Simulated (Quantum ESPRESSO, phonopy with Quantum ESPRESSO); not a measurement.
# BP (F-43m): phonons against volume

Aim: how the vibrations of BP shift with volume, and the expansion that follows.

Experimental results on record:
- volume expansion coefficient 9.6 1e-6/K near room temperature (given in “Thermal expansion coefficients of high thermal conducting BAs and BP materials (three times its linear coefficient)”, 2019, arxiv:1906.04101)

Method: DFT PBE, scalar-relativistic, plane waves, GBRV ultrasoft pseudopotentials, in Quantum ESPRESSO 7.5.

Report form: the programs' logs are mostly left out.

### 1. The starting structure

The structure is cubic, space group F-43m (No. 216). The conventional cell has a = 4.538 Å, b = 4.538 Å, c = 4.538 Å, α = 90.00°, β = 90.00°, γ = 90.00°. Nearest to B lie 4 P at 1.97 Å. Nearest to P lie 4 B at 1.97 Å. Farther neighbours are not listed.

As a file:

```cif
data_structure
_symmetry_space_group_name_H-M 'P 1'
_symmetry_Int_Tables_number 1
_cell_length_a 3.2089
_cell_length_b 3.2089
_cell_length_c 3.2089
_cell_angle_alpha 60.000
_cell_angle_beta 60.000
_cell_angle_gamma 60.000
_cell_volume 23.36
loop_
_atom_site_label
_atom_site_type_symbol
_atom_site_fract_x
_atom_site_fract_y
_atom_site_fract_z
_atom_site_occupancy
B1 B 0.00000 0.00000 0.00000 1
P2 P 0.25000 0.25000 0.25000 1
```

### 2. Probe on a coarse mesh

Before spending time, one coarse run tells the gap and the pressure of the starting cell.

File probe.in:

```
 &control
    calculation='scf',
    prefix='x',
    outdir='./tmp',
    pseudo_dir='./pseudo',
    tprnfor=.true.,
    tstress=.true.,
    verbosity='high',
 /
 &system
    ibrav=0,
    nat=2,
    ntyp=2,
    ecutwfc=40.0,
    ecutrho=240.0,
    occupations='smearing',
    smearing='gaussian',
    degauss=0.01,
 /
 &electrons
    conv_thr=1.0d-07,
    mixing_beta=0.7,
    electron_maxstep=100,
 /
ATOMIC_SPECIES
 B      10.8100  B.upf
 P      30.9738  P.upf
CELL_PARAMETERS angstrom
     0.000000000    2.269000000    2.269000000
     2.269000000    0.000000000    2.269000000
     2.269000000    2.269000000    0.000000000
ATOMIC_POSITIONS crystal
 B      0.000000000   0.000000000   0.000000000
 P      0.250000000   0.250000000   0.250000000
K_POINTS automatic
 6 6 6 0 0 0
```

On the command line:

```console
> OMP_NUM_THREADS=1 mpirun -n 8 pw.x -nk 8 -in probe.in > probe.out
```

The job ended after 1.2 s (8 MPI ranks of Arm Neoverse V1, shared host).

A gap read on the k-mesh alone can miss the band edges.

Numbers from this step:

```
volume per atom   : 11.68 Å³
pressure          : 1.053 GPa
gap on the k-mesh : 1.345 eV
```

The start is under 1.1 GPa at this level and looks like an insulator or semiconductor on this mesh.

### 3. Relaxation

Phonons are second derivatives about a minimum, so cell and atoms are relaxed first, inside the symmetry of the start.

File relax.in:

```
 &control
    calculation='vc-relax',
    prefix='x',
    outdir='./tmp',
    pseudo_dir='./pseudo',
    tprnfor=.true.,
    tstress=.true.,
    forc_conv_thr=2.0d-05,
    etot_conv_thr=1.0d-07,
    nstep=40,
 /
 &system
    ibrav=0,
    nat=2,
    ntyp=2,
    ecutwfc=40.0,
    ecutrho=240.0,
    occupations='fixed',
    nbnd=6,
 /
 &electrons
    conv_thr=1.0d-11,
    mixing_beta=0.7,
    electron_maxstep=100,
 /
 &ions
 /
 &cell
    press_conv_thr=0.1,
 /
ATOMIC_SPECIES
 B      10.8100  B.upf
 P      30.9738  P.upf
CELL_PARAMETERS angstrom
     0.000000000    2.269000000    2.269000000
     2.269000000    0.000000000    2.269000000
     2.269000000    2.269000000    0.000000000
ATOMIC_POSITIONS crystal
 B      0.000000000   0.000000000   0.000000000
 P      0.250000000   0.250000000   0.250000000
K_POINTS automatic
 10 10 10 0 0 0
```

On the command line:

```console
> OMP_NUM_THREADS=1 mpirun -n 8 pw.x -nk 8 -in relax.in > relax.out
```

Run time: 4.1 s. Hardware: 8 MPI ranks; 32 s of CPU time.

Relaxation path:

```tsv
step	energy less that of the first step (eV)	largest force (eV/Å)	volume (Å³)
1	0.0000	0.0000	23.36
2	-0.0004	0.0000	23.47
3	-0.0004	0.0000	23.49
4	-0.0004	0.0000	23.49
5	-0.0004	0.0000	23.49
```

```tsv
conventional cell, symmetrised	before	after	change
a (Å)	4.538	4.547	+0.2 %
b (Å)	4.538	4.547	+0.2 %
c (Å)	4.538	4.547	+0.2 %
volume (Å³/atom)	11.68	11.75	+0.6 %
```

The relaxed structure:

```cif
data_structure
_symmetry_space_group_name_H-M 'P 1'
_symmetry_Int_Tables_number 1
_cell_length_a 3.2149
_cell_length_b 3.2149
_cell_length_c 3.2149
_cell_angle_alpha 60.000
_cell_angle_beta 60.000
_cell_angle_gamma 60.000
_cell_volume 23.49
loop_
_atom_site_label
_atom_site_type_symbol
_atom_site_fract_x
_atom_site_fract_y
_atom_site_fract_z
_atom_site_occupancy
B1 B 0.00000 0.00000 0.00000 1
P2 P 0.25000 0.25000 0.25000 1
```

This step gave:

- volume per atom: 11.75 Å³
- pressure: 0.002 GPa
- gap on the k-mesh: 1.260 eV

After the last step pw.x solved the final cell once more on a basis chosen for it, which moves the energy without moving the atoms.

### 4. Ground state at this cell

A tight ground state at this cell gives the energy of this member; its pressure is the stress at this cutoff, which can carry an offset from the finite basis.

File scf.in:

```
 &control
    calculation='scf',
    prefix='x',
    outdir='./tmp',
    pseudo_dir='./pseudo',
    tprnfor=.true.,
    tstress=.true.,
 /
 &system
    ibrav=0,
    nat=2,
    ntyp=2,
    ecutwfc=40.0,
    ecutrho=240.0,
    occupations='fixed',
    nbnd=6,
 /
 &electrons
    conv_thr=1.0d-12,
    mixing_beta=0.7,
    electron_maxstep=100,
 /
ATOMIC_SPECIES
 B      10.8100  B.upf
 P      30.9738  P.upf
CELL_PARAMETERS angstrom
     0.000000000    2.273250499    2.273250499
     2.273250499    0.000000000    2.273250499
     2.273250499    2.273250499    0.000000000
ATOMIC_POSITIONS crystal
 B      0.000000000   0.000000000   0.000000000
 P      0.250000000   0.250000000   0.250000000
K_POINTS automatic
 12 12 12 0 0 0
```

On the command line:

```console
> OMP_NUM_THREADS=1 mpirun -n 8 pw.x -nk 8 -in scf.in > scf.out
```

It took 2.1 s on 8 MPI ranks.

Numbers from this step:

```yaml
pressure: -0.001 GPa
gap_on_the_k_mesh: 1.257 eV
```

On a basis chosen for the relaxed cell the pressure is -0.001 GPa, small enough for phonons.

### 5. Born charges and dielectric tensor

In a polar crystal the Born charges and ε∞ give the long-range dipole term that a finite supercell misses. They are those of this k-mesh and were not tested on a denser one; where the gap is small they converge slowly, and the LO modes with them.

File ph.in:

```
phonons
 &inputph
    prefix='x',
    outdir='./tmp',
    fildyn='x.dyn',
    tr2_ph=1.0d-18,
    epsil=.true.,
 /
0.000000000 0.000000000 0.000000000
```

scf.in is that of step 4.

On the command line:

```console
> OMP_NUM_THREADS=1 mpirun -n 8 ph.x -nk 8 -in ph.in > ph.out
```

Elapsed: 17 s, on 8 MPI ranks.

Numbers from this step:

| Property | Result |
| --- | --- |
| Γ frequencies | 22.26, 22.26, 22.26, 800.6, 800.6, 800.6 cm⁻¹ (negative: imaginary) |
| Γ symmetry | T_2 G_15 P_4 I+R, T_2 G_15 P_4 I+R, T_2 G_15 P_4 I+R, T_2 G_15 P_4 I+R, T_2 G_15 P_4 I+R, T_2 G_15 P_4 I+R |

ε∞:

```
9.18 0.00 0.00
0.00 9.18 0.00
0.00 0.00 9.18
```

Born charge (rows field, columns displacement), before the sum rule (e), principal values of the symmetric part by kind of site:

```tsv
atom	atoms with these values	low	middle	high	mean
B1	1	-0.4911	-0.4911	-0.4911	-0.4911
P2	1	0.4890	0.4890	0.4890	0.4890
```

In full for B1:

```
-0.4911  0.0000  0.0000
 0.0000 -0.4911  0.0000
 0.0000  0.0000 -0.4911
```

The Born charges sum to zero within 0.0021 e; the rest is removed before use. Acoustic frequencies in this log differ from zero by the error of the sum rule, which ph.x does not impose.

### 6. Forces on a displaced cell

One atom (for the harmonic constants) or a pair of atoms (for the cubic ones) is moved by a few hundredths of an ångström; the forces on all atoms give a column of force constants. The threshold is tight because the forces are small.

System of this step: BP. The cell holds 54 atoms: 27 B and 27 P. Its edges and angles: a = 9.645 Å, b = 9.645 Å, c = 9.645 Å, α = 60.0°, β = 60.0°, γ = 60.0°. It derives from BP, repeated 3×3×3.

File disp-00001.in:

```
 &control
    calculation='scf',
    prefix='x',
    outdir='./tmp',
    pseudo_dir='./pseudo',
    tprnfor=.true.,
    disk_io='none',
 /
 &system
    ibrav=0,
    nat=54,
    ntyp=2,
    ecutwfc=40.0,
    ecutrho=240.0,
    occupations='fixed',
    nbnd=110,
 /
 &electrons
    conv_thr=1.0d-11,
    mixing_beta=0.7,
    electron_maxstep=100,
 /
ATOMIC_SPECIES
 B      10.8100  B.upf
 P      30.9738  P.upf
CELL_PARAMETERS angstrom
     0.000000000    6.819751497    6.819751497
     6.819751497    0.000000000    6.819751497
     6.819751497    6.819751497    0.000000000
ATOMIC_POSITIONS crystal
 B      0.002073702   0.000000000   0.000000000
 B      0.333333333   0.000000000   0.000000000
 B      0.666666667   0.000000000   0.000000000
 B      0.000000000   0.333333333   0.000000000
 B      0.333333333   0.333333333   0.000000000
 B      0.666666667   0.333333333   0.000000000
 B      0.000000000   0.666666667   0.000000000
 B      0.333333333   0.666666667   0.000000000
[... 42 atom lines left out ...]
 P      0.750000000   0.416666667   0.750000000
 P      0.083333333   0.750000000   0.750000000
 P      0.416666667   0.750000000   0.750000000
 P      0.750000000   0.750000000   0.750000000
K_POINTS automatic
 3 3 3 0 0 0
```

On the command line:

```console
> OMP_NUM_THREADS=1 mpirun -n 4 pw.x -nk 4 -in disp-00001.in > disp-00001.out
```

Elapsed: 13 min, on 4 MPI ranks.

Numbers from this step:

- gap on the k-mesh: 1.272 eV

Force (size) by element, in eV/Å:

```tsv
element	atoms	mean	spread (r.m.s.)	least	largest
B	27	0.019	0.072	0.001	0.383
P	27	0.017	0.040	0.000	0.158
```

The atoms with the largest values:

```tsv
atom	x, y, z (Å)	force (eV/Å)
B1	0.00, 0.01, 0.01	-0.010, -0.270, -0.270
P28	1.14, 1.14, 1.14	0.067, 0.101, 0.101
P30	1.14, 5.68, 5.68	-0.058, 0.094, 0.094
P34	5.68, 1.14, 5.68	0.001, 0.035, 0.036
P46	5.68, 5.68, 1.14	0.001, 0.036, 0.035
B7	4.55, 0.00, 4.55	0.009, -0.013, 0.008
B19	4.55, 4.55, 0.00	0.009, 0.008, -0.013
B20	4.55, 6.82, 2.27	-0.009, -0.013, 0.008
```

At this level the gap is 1.27 eV on the k-mesh of the self-consistent run, which can miss the band edges.

### 7. Forces on a displaced cell

disp-00002.in, as its differences from disp-00001.in of step 6:

```diff
@@ -30,3 +30,3 @@
 ATOMIC_POSITIONS crystal
- B      0.002073702   0.000000000   0.000000000
+ B      0.000000000   0.000000000   0.000000000
  B      0.333333333   0.000000000   0.000000000
@@ -57,3 +57,3 @@
  B      0.666666667   0.666666667   0.666666667
- P      0.083333333   0.083333333   0.083333333
+ P      0.085407036   0.083333333   0.083333333
  P      0.416666667   0.083333333   0.083333333
```

On the command line:

```console
> OMP_NUM_THREADS=1 mpirun -n 4 pw.x -nk 4 -in disp-00002.in > disp-00002.out
```

Wall time 14 min (4 MPI ranks); 55 min of CPU time.

### 8. Phonons, V/V0 1

This step: DFT PBE, scalar-relativistic, plane waves, GBRV ultrasoft pseudopotentials (phonopy with Quantum ESPRESSO 4.10.0 / 7.5).

Run time: 14 min. Hardware: 8 threads.

This step gave:

* point group: -43m
* highest frequency: 805.7 cm⁻¹
* Debye temperature from the second moment: 1079 K
* lowest frequency on the path: 0 cm⁻¹
* zero-point energy: 0.2004 eV/cell
* Γ frequencies: 0, 0, 0, 800.3, 800.3, 800.3 cm⁻¹ (negative: imaginary)

Phonopy, LO-TO term from ph.x's tensors. The phonon branches at the labelled points (cm⁻¹):

```tsv
point	branch 1	branch 2	branch 3	branch 4	branch 5	branch 6
Γ	0	0	0	800	800	805
halfway	238	238	363	749	749	802
X	311	311	521	688	688	779
halfway	310	340	508	682	692	778
U	304	398	471	670	703	778
jump to K	304	398	471	670	703	778
halfway	213	269	369	754	764	783
Γ	0	0	0	800	800	805
halfway	177	177	347	776	776	787
L	226	226	500	753	753	753
halfway	282	345	474	694	728	775
W	351	400	446	677	692	774
halfway	331	345	495	683	690	776
X	311	311	521	688	688	779
```

Harmonic. Thermo, by row:

```tsv
T (K)	F_vib (meV/atom)	S (J/mol-atom/K)	C_V (J/mol-atom/K)
0	100.2	0	0
50	100.2	0.108	0.4
100	99.92	1.086	3.028
150	98.9	2.947	6.385
200	96.79	5.232	9.61
250	93.45	7.69	12.45
300	88.82	10.17	14.79
350	82.91	12.6	16.64
400	75.78	14.92	18.09
450	67.47	17.12	19.23
500	58.05	19.19	20.12
550	47.6	21.15	20.84
600	36.16	22.98	21.41
650	23.79	24.72	21.88
700	10.56	26.35	22.26
750	-3.5	27.9	22.57
800	-18.34	29.36	22.84
850	-33.92	30.76	23.06
900	-50.21	32.08	23.25
950	-67.16	33.34	23.42
1000	-84.76	34.55	23.56
```

The modes has structure finer than the step of the table below, so its rows give means over 50 cm⁻¹, whole bins alone (the curve runs from -10 to 840 cm⁻¹). Peaks (cm⁻¹: height): B 775.8: 0.0453; P 305.4: 0.0132, 460.4: 0.0137, 775.8: 0.00683.

Phonopy on the run's constants, 21x21x21 mesh, Gaussian sigma 6.1 cm⁻¹. Table of modes by wavenumber; means over each step; values in 1/cm⁻¹/cell:

```tsv
wavenumber (cm⁻¹)	B	P
50	3.8e-5	1.1e-4
100	1.6e-4	4.8e-4
150	4.1e-4	0.00124
200	0.00104	0.00341
250	0.00228	0.00827
300	0.00262	0.0113
350	0.00130	0.00682
400	8.6e-4	0.00520
450	6.5e-4	0.00977
500	1.4e-4	0.00391
550	0	1.6e-5
600	0	0
650	0.00157	7.2e-5
700	0.0159	0.00265
750	0.0189	0.00427
800	0.0141	0.00250
```

No LO-TO term. Modes at Γ, with each element's share of the kinetic energy:

```tsv
mode	frequency (cm⁻¹)	symmetry	B %	P %
1	0.0	T2	26	74
2	0.0	T2	26	74
3	0.0	T2	26	74
4	800.3	T2	74	26
5	800.3	T2	74	26
6	800.3	T2	74	26
```

Displacements in mode 6 (800.3 cm⁻¹), the largest set to 1:
```
B1   0.00  1.00 -0.31
P2   0.00 -0.35  0.11
```

No mode is imaginary beyond numerical noise along the path.

The time given is that of the 2 pw.x runs on displaced cells behind this step.

The supercell is 7.9 Å across at its narrowest and was not tested against a larger one: only its own wavevectors are exact, and acoustic branches between them, with the entropy at low temperature, can be off.

### 9. Self-consistent run, V/V0 1.015

This step: DFT PBE, scalar-relativistic, plane waves, GBRV ultrasoft pseudopotentials (Quantum ESPRESSO 7.5).

System of this step: BP. It takes space group F-43m (No. 216, cubic). The conventional cell has a = 4.569 Å, b = 4.569 Å, c = 4.569 Å, α = 90.00°, β = 90.00°, γ = 90.00°. Nearest to B lie 4 P at 1.98 Å. Nearest to P lie 4 B at 1.98 Å. Farther neighbours are not listed.

scf.in, as its differences from that of step 5:

```diff
@@ -26,5 +26,5 @@
 CELL_PARAMETERS angstrom
-     0.000000000    2.273250499    2.273250499
-     2.273250499    0.000000000    2.273250499
-     2.273250499    2.273250499    0.000000000
+     0.000000000    2.284560389    2.284560389
+     2.284560389    0.000000000    2.284560389
+     2.284560389    2.284560389    0.000000000
 ATOMIC_POSITIONS crystal
```

On the command line:

```console
> OMP_NUM_THREADS=1 mpirun -n 8 pw.x -nk 8 -in scf.in > scf.out
```

The job ended after 2.1 s (8 MPI ranks).

At this level the gap is 1.28 eV on the k-mesh of the self-consistent run, which can miss the band edges.

### 10. Born charges and dielectric tensor

ph.in is that of step 5.

scf.in is that of step 9.

On the command line:

```console
> OMP_NUM_THREADS=1 mpirun -n 8 ph.x -nk 8 -in ph.in > ph.out
```

Run time: 18 s. Hardware: 8 MPI ranks.

ε∞:

```
9.19 0.00 0.00
0.00 9.19 0.00
0.00 0.00 9.19
```

The Born charges sum to zero within 0.0030 e; the rest is removed before use. Acoustic frequencies in this log differ from zero by the error of the sum rule, which ph.x does not impose.

### 11. Forces on a displaced cell

System of this step: BP. The cell holds 54 atoms: 27 B and 27 P. Cell: a = 9.693 Å, b = 9.693 Å, c = 9.693 Å, α = 60.0°, β = 60.0°, γ = 60.0°. It derives from BP, repeated 3×3×3.

disp-00001.in, as its differences from that of step 6:

```diff
@@ -26,7 +26,7 @@
 CELL_PARAMETERS angstrom
-     0.000000000    6.819751497    6.819751497
-     6.819751497    0.000000000    6.819751497
-     6.819751497    6.819751497    0.000000000
+     0.000000000    6.853681167    6.853681167
+     6.853681167    0.000000000    6.853681167
+     6.853681167    6.853681167    0.000000000
 ATOMIC_POSITIONS crystal
- B      0.002073702   0.000000000   0.000000000
+ B      0.002063436   0.000000000   0.000000000
  B      0.333333333   0.000000000   0.000000000
```

On the command line:

```console
> OMP_NUM_THREADS=1 mpirun -n 4 pw.x -nk 4 -in disp-00001.in > disp-00001.out
```

It took 12 min on 4 MPI ranks; 47 min of CPU time.

### 12. Phonons, V/V0 1.015

This step: DFT PBE, scalar-relativistic, plane waves, GBRV ultrasoft pseudopotentials (phonopy with Quantum ESPRESSO 4.10.0 / 7.5).

It took 12 min on 8 threads; 1.6 h of CPU time.

No mode is imaginary beyond numerical noise along the path. The highest zone-centre mode (no LO–TO term) moved by -1.5 % for a volume change of +1.5 %.

The time given is that of the 2 pw.x runs on displaced cells behind this step.

### 13. Self-consistent run, V/V0 0.985

This step: DFT PBE, scalar-relativistic, plane waves, GBRV ultrasoft pseudopotentials (Quantum ESPRESSO 7.5).

System of this step: BP. It takes space group F-43m (No. 216, cubic). The conventional cell has a = 4.524 Å, b = 4.524 Å, c = 4.524 Å, α = 90.00°, β = 90.00°, γ = 90.00°. Nearest to B lie 4 P at 1.96 Å. Nearest to P lie 4 B at 1.96 Å. Farther neighbours are not listed.

scf.in, as its differences from that of step 10:

```diff
@@ -26,5 +26,5 @@
 CELL_PARAMETERS angstrom
-     0.000000000    2.284560389    2.284560389
-     2.284560389    0.000000000    2.284560389
-     2.284560389    2.284560389    0.000000000
+     0.000000000    2.261826937    2.261826937
+     2.261826937    0.000000000    2.261826937
+     2.261826937    2.261826937    0.000000000
 ATOMIC_POSITIONS crystal
```

On the command line:

```console
> OMP_NUM_THREADS=1 mpirun -n 8 pw.x -nk 8 -in scf.in > scf.out
```

It took 1.9 s on 8 MPI ranks; 15 s of CPU time.

The run ends at a pressure of 2.51 GPa.

### 14. Born charges and dielectric tensor

ph.in is that of step 10.

scf.in is that of step 13.

On the command line:

```console
> OMP_NUM_THREADS=1 mpirun -n 8 ph.x -nk 8 -in ph.in > ph.out
```

Wall time 16 s (8 MPI ranks); 2.2 min of CPU time.

ε∞:

```
9.17 0.00 0.00
0.00 9.17 0.00
0.00 0.00 9.17
```

The Born charges sum to zero within 0.0021 e; the rest is removed before use. Acoustic frequencies in this log differ from zero by the error of the sum rule, which ph.x does not impose.

### 15. A displaced supercell

System of this step: BP. The cell holds 54 atoms: 27 B and 27 P. Cell: a = 9.596 Å, b = 9.596 Å, c = 9.596 Å, α = 60.0°, β = 60.0°, γ = 60.0°. It derives from BP, repeated 3×3×3.

disp-00001.in, as its differences from that of step 11:

```diff
@@ -26,7 +26,7 @@
 CELL_PARAMETERS angstrom
-     0.000000000    6.853681167    6.853681167
-     6.853681167    0.000000000    6.853681167
-     6.853681167    6.853681167    0.000000000
+     0.000000000    6.785480811    6.785480811
+     6.785480811    0.000000000    6.785480811
+     6.785480811    6.785480811    0.000000000
 ATOMIC_POSITIONS crystal
- B      0.002063436   0.000000000   0.000000000
+ B      0.002084176   0.000000000   0.000000000
  B      0.333333333   0.000000000   0.000000000
```

On the command line:

```console
> OMP_NUM_THREADS=1 mpirun -n 4 pw.x -nk 4 -in disp-00001.in > disp-00001.out
```

It took 13 min on 4 MPI ranks.

### 16. Phonons, V/V0 0.985

This step: DFT PBE, scalar-relativistic, plane waves, GBRV ultrasoft pseudopotentials (phonopy with Quantum ESPRESSO 4.10.0 / 7.5).

The job ended after 13 min (8 threads).

No mode is imaginary beyond numerical noise along the path. The highest zone-centre mode (no LO–TO term) moved by +1.5 % for a volume change of -1.5 %.

The time given is that of the 2 pw.x runs on displaced cells behind this step.

### 17. Ground state at this cell, V/V0 1.03

This step: DFT PBE, scalar-relativistic, plane waves, GBRV ultrasoft pseudopotentials (Quantum ESPRESSO 7.5).

System of this step: BP. Symmetry: F-43m, No. 216, cubic system. Conventional cell: a = 4.592 Å, b = 4.592 Å, c = 4.592 Å, α = 90.00°, β = 90.00°, γ = 90.00°. Nearest to B lie 4 P at 1.99 Å. Nearest to P lie 4 B at 1.99 Å. Farther neighbours are not listed.

scf.in, as its differences from that of step 14:

```diff
@@ -26,5 +26,5 @@
 CELL_PARAMETERS angstrom
-     0.000000000    2.261826937    2.261826937
-     2.261826937    0.000000000    2.261826937
-     2.261826937    2.261826937    0.000000000
+     0.000000000    2.295759394    2.295759394
+     2.295759394    0.000000000    2.295759394
+     2.295759394    2.295759394    0.000000000
 ATOMIC_POSITIONS crystal
```

On the command line:

```console
> OMP_NUM_THREADS=1 mpirun -n 8 pw.x -nk 8 -in scf.in > scf.out
```

Run time: 2 s. Hardware: 8 MPI ranks; 15 s of CPU time.

The run ends at a pressure of -4.52 GPa.

### 18. Zone-centre response

ph.in is that of step 14.

scf.in is that of step 17.

On the command line:

```console
> OMP_NUM_THREADS=1 mpirun -n 8 ph.x -nk 8 -in ph.in > ph.out
```

Elapsed: 17 s, on 8 MPI ranks.

The Born charges sum to zero within 0.0029 e; the rest is removed before use. Acoustic frequencies in this log differ from zero by the error of the sum rule, which ph.x does not impose.

[end of part 1 of 2]

[Logs are printed without paths, hosts, clocks, repeated set-up lines and the standing remarks that a program may print on its own settings, such as how far it seeks lower states.]

[Hosts, paths, dates, database ids (printed as entryN), source tags and the programs' standing remarks are cut or masked in the printed files.]

[A step with changed settings may run another functional than the one named; its input shows which.]

[Of the runs on displaced cells, only some may be shown.]
